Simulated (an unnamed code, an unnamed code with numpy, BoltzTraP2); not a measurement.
# NaCoO2: deformation potentials from strained cells, part 2 of 2

Aim: how do the band edges of NaCoO2 move and split under small strains? The cell was relaxed beforehand at this level; its volume lies 4.0 % under that of the starting entry.

unnamed code; DFT LDA, scalar-relativistic, plane waves, PAW.

So far. Step 5 (Strained cell: uniform, -0.5 %): The pressure is 2.69 GPa.

**9. Strained cell: along z, -0.5 %**

The same strain reversed: the difference of the two runs gives the linear term.

Contents of input.yaml:

```yaml
crystal:
  lattice:
    - [1.4288297105, 0.8249353807, 4.9971888791]
    - [-1.4288297105, 0.8249353807, 4.9971888791]
    - [0.0, -1.6498702733, 4.9971889589]
  atoms:
    - { symbol: Na, position: [1.0, 0.0, 0.0] }
    - { symbol: Co, position: [0.5, 0.5, 0.5] }
    - { symbol: O, position: [0.2296013451, 0.2296013451, 0.2296013451] }
    - { symbol: O, position: [0.7703986549, 0.7703986549, 0.7703986549] }
kpoints:
  mp_grid: { grid: [9, 9, 9] }
hamiltonian:
  xc: lda
scf:
  occupations: { method: gaussian, width: 0.01 }
  n_extra_bands: 7
output:
  forces: true
  stress: true
  eigenvalues: true
  eigenstates:
    kpoints:
      - [-0.233628238, -0.233628238, 0.497549736]
      - [-0.233628238, 0.497549736, -0.233628238]
      - [0.497549736, -0.233628238, -0.233628238]
      - [-0.384508324, -0.384508324, 0.459670434]
      - [-0.384508324, 0.459670434, -0.384508324]
      - [0.459670434, -0.384508324, -0.384508324]
  write_potential: true
  volumetric_format: npy
relax:
  adjacent_minimum: "off"
  f_tol: 0.002
  max_steps: 30
```

Run with:

```sh
$ dft run input.yaml --threads 2 --pin off --max-ram 5120MiB --backend cpu --events-out ev --progress --plain --runs-dir out
```

Numbers of over 12 decimals in the logs are rounded to 6 here.

The log of the run:

```text
[...]
Crystal: 4 atoms, lattice volume = 35.341 Å³
Basis set: ecut = 420 eV, 683 PW (Γ), FFT grids on a1−a2, a2, −a2+a3
Bands: 26, of which v1, the nominal top of the filled ones, is band 19 counted from 1 (18 counted from 0)
Symmetry: 12 space group operations
[...]
k-points: 85 of 729
[...]
--- Relaxed structure (4 steps of the walk, 4 accepted, 0 SCFs on fresh bases) ---
  F+E_penalty+E_count = -7640.52704289 eV   max|allowed force component| = 1.834e-4 eV/Å
  atoms:
    - { symbol: Na, position: [1.0, -5.551115123125783e-17, -5.551115123125783e-17] }
    - { symbol: Co, position: [0.5, 0.5, 0.500000] }
    - { symbol: O, position: [0.229761, 0.229761, 0.229761] }
    - { symbol: O, position: [0.770239, 0.770239, 0.770239] }
[key lines of the parts left out:]
SCF converged after 4 iterations
Free energy (F): -7640.527043 eV
Fermi energy:    12.091497 eV
P = ⅓ Tr σ = 0.7210 GPa (7.210 kbar)
```

Wall time 2.7 s (2 threads of AMD EPYC 9R45, shared host); peak memory 0.44 GiB.

From the run's Fermi level; bands 1 to 19 are filled. Levels at the listed points:

| k1 | k2 | k3 | band 17 (eV) | band 18 (eV) | band 19 (eV) | band 20 (eV) | band 21 (eV) | band 22 (eV) |
| --- | --- | --- | --- | --- | --- | --- | --- | --- |
| -0.2336 | -0.2336 | 0.4975 | -1.518 | -1.031 | -0.5717 | 0.379 | 1.311 | 6.226 |
| -0.2336 | 0.4975 | -0.2336 | -1.518 | -1.031 | -0.5717 | 0.379 | 1.311 | 6.226 |
| 0.4975 | -0.2336 | -0.2336 | -1.518 | -1.031 | -0.5717 | 0.379 | 1.311 | 6.226 |
| -0.3845 | -0.3845 | 0.4597 | -1.567 | -1.279 | -0.4533 | 0.8527 | 1.427 | 5.639 |
| -0.3845 | 0.4597 | -0.3845 | -1.567 | -1.279 | -0.4533 | 0.8527 | 1.427 | 5.639 |
| 0.4597 | -0.3845 | -0.3845 | -1.567 | -1.279 | -0.4533 | 0.8527 | 1.427 | 5.639 |

**10. Deformation potentials**

Levels of different cells share no zero. Differences between bands need none; single edges are taken against a deep semicore band.

This step: DFT LDA, scalar-relativistic, plane waves, PAW (unnamed code with numpy post-processing).

Numbers from this step:

* modulus for uniform scaling (Voigt): 172.9 GPa
* conduction volume potential: -2.789 eV, from the deepest semicore band
* valence volume potential: -0.734 eV, from the deepest semicore band
* longitudinal constants: 368.2, 368.2, 244.6 GPa, along x, y and z of the run's Cartesian frame, ions relaxed
* effective acoustic potentials: 2.87, 0.87 eV, electrons and holes, as the scattering model takes them: the volume part, with a shear part where a uniaxial potential or b and d were obtained; below cubic symmetry the r.m.s. over the strain directions that were run, each counted once
* bulk modulus: 165.6 GPa
* volume deformation potential of the gap: -2.055 eV, dE_gap/dlnV
* pressure coefficient of the gap: 11.2 meV/GPa

Central differences at +-0.005; hydro per unit volume strain; mean over a degenerate set; potential at the nuclei: smooth potential under a Gaussian of 0.2 Å, mean over atoms; neither reference gives absolute potentials. Deformation, by row:

```csv
strain,band,point,kx (Å⁻¹),ky (Å⁻¹),kz (Å⁻¹),"dE/d(strain), from the electrostatic potential at the nuclei (eV)",the same from the deepest semicore band (eV),lowest branch less the mean (eV),highest branch less the mean (eV)
hydro,conduction,"(0.23,0.23,0.5)",0,0.683,-0.404,-,-2.789,-,-
hydro,valence,"(0.38,0.38,0.54)",0,0.396,-0.546,-,-0.734,-,-
xx,conduction,"(0.23,0.23,0.5)",0,0.683,-0.404,-,-1.028,-,-
xx,conduction,"(0.23,0.23,0.5)",0.591,-0.341,-0.404,-,-4.058,-,-
xx,valence,"(0.38,0.38,0.54)",0,0.396,-0.546,-,-0.409,-,-
xx,valence,"(0.38,0.38,0.54)",0.343,-0.198,-0.546,-,-0.619,-,-
zz,conduction,"(0.23,0.23,0.5)",0,0.683,-0.404,-,-2.26,-,-
zz,valence,"(0.38,0.38,0.54)",0,0.396,-0.546,-,-1.093,-,-
```

One per cent more volume, by uniform scaling, moves the gap of 0.83 eV by -21 meV.

**11. Results**

| Item | Value |
| --- | --- |
| modulus for uniform scaling (Voigt) | 172.9 GPa |
| conduction volume potential | -2.789 eV, from the deepest semicore band |
| valence volume potential | -0.734 eV, from the deepest semicore band |
| longitudinal constants | 368.2, 368.2, 244.6 GPa, along x, y and z of the run's Cartesian frame, ions relaxed |
| effective acoustic potentials | 2.87, 0.87 eV, electrons and holes, as the scattering model takes them: the volume part, with a shear part where a uniaxial potential or b and d were obtained; below cubic symmetry the r.m.s. over the strain directions that were run, each counted once |
| bulk modulus | 165.6 GPa |
| volume deformation potential of the gap | -2.055 eV, dE_gap/dlnV |
| pressure coefficient of the gap | 11.2 meV/GPa |

What this shows: The gap changes by -2.06 eV per unit of uniform volume strain, and by 11 meV per GPa of hydrostatic pressure. Uniform shrinking of the cell opens the gap. Differences between bands need no reference. Shifts of a single edge depend on the reference, and the one used here is not absolute. The run has no spin, although the cell holds d or f elements that can carry moments. Heavy hole masses rest on level differences of a few meV, which the changing plane-wave count disturbs at this cutoff; they can be off by a quarter. Below cubic symmetry pressure strains the axes unequally, so the pressure coefficient is built from the potentials along the axes and differs from −a/B.

[Launcher and loader lines and one remark on files are left out of these logs.]

[Logs are printed without paths, hosts, clocks, repeated set-up lines and the standing remarks that a program may print on its own settings, such as how far it seeks lower states.]

[Hosts, paths, dates, database ids (printed as entryN), source tags and the programs' standing remarks are cut or masked in the printed files.]
